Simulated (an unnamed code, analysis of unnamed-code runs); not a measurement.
Records of electronic-structure calculations.

```
CaSeO3 (P2_1/c), V_Ca hop (3.8 Å): barriers by charge state
1.0
     6.39838    6.79528   -0.01027
    -6.39838    6.79528    0.01027
    -4.94076    0.00000    6.52494
Ca Se O
7 8 24
Direct
  0.35308 0.51945 0.11039
  0.86841 0.00472 0.12758
  0.23983 0.38565 0.64052
  0.73914 0.88188 0.62156
  0.24668 0.11838 0.36808
  0.76750 0.60838 0.36766
  0.13405 0.99867 0.87476
  0.49628 0.85678 0.90551
  0.97987 0.35438 0.90099
  0.41620 0.73512 0.41856
  0.90336 0.25166 0.39859
  0.10453 0.73874 0.60154
  0.58476 0.24535 0.58138
  0.00951 0.65767 0.09254
  0.50329 0.15867 0.10219
  0.00605 0.41372 0.68995
  0.51721 0.92527 0.69086
  0.15546 0.77031 0.80586
  0.65932 0.22959 0.81200
  0.37757 0.30202 0.47536
  0.89488 0.79937 0.47758
  0.33098 0.74877 0.18399
  0.88310 0.20727 0.21529
  0.13793 0.89534 0.43380
  0.60897 0.41771 0.42568
  0.48011 0.08664 0.31688
  0.99823 0.59312 0.31378
  0.39676 0.56141 0.56782
  0.86874 0.09440 0.56774
  0.42689 0.36387 0.98459
  0.95559 0.86793 0.98413
  0.34802 0.12120 0.93662
  0.84382 0.63650 0.92847
  0.11445 0.19571 0.54207
  0.61666 0.70822 0.49006
  0.04918 0.14295 0.01819
  0.54073 0.65068 0.02491
  0.14612 0.37935 0.07005
  0.66523 0.87384 0.07632
# method: plane-wave PAW DFT, r2SCAN; nudged elastic band between two relaxed defect structures (and 2 further levels or steps)
# program: the unnamed code and analysis of the unnamed code runs 0.2.0
# settings of one run: cutoff 500 eV, 1×1×1 k-mesh, smearing width 0.01 eV, hop length ideal 3.83341 Å, images 5, climbing True, optimiser quadratic models, initial path linear, NEB f tol 0.05 eV/Å
# cost: 2 runs, 30 min in all on 4 threads of Arm Neoverse V2, shared host (the runs of this entry)
# notes: One k-point samples the zone, so gaps and level spacings can miss the band edges. The program’s warnings: symmetry auto disabled.
# barrier at charge minus 2: 1.80 eV
# barrier at charge 0: 1.65 eV
```

[Logs are printed without paths, hosts, clocks, repeated set-up lines and the standing remarks that a program may print on its own settings, such as how far it seeks lower states.]

[Hosts, paths, dates, database ids (printed as entryN), source tags and the programs' standing remarks are cut or masked in the printed files.]
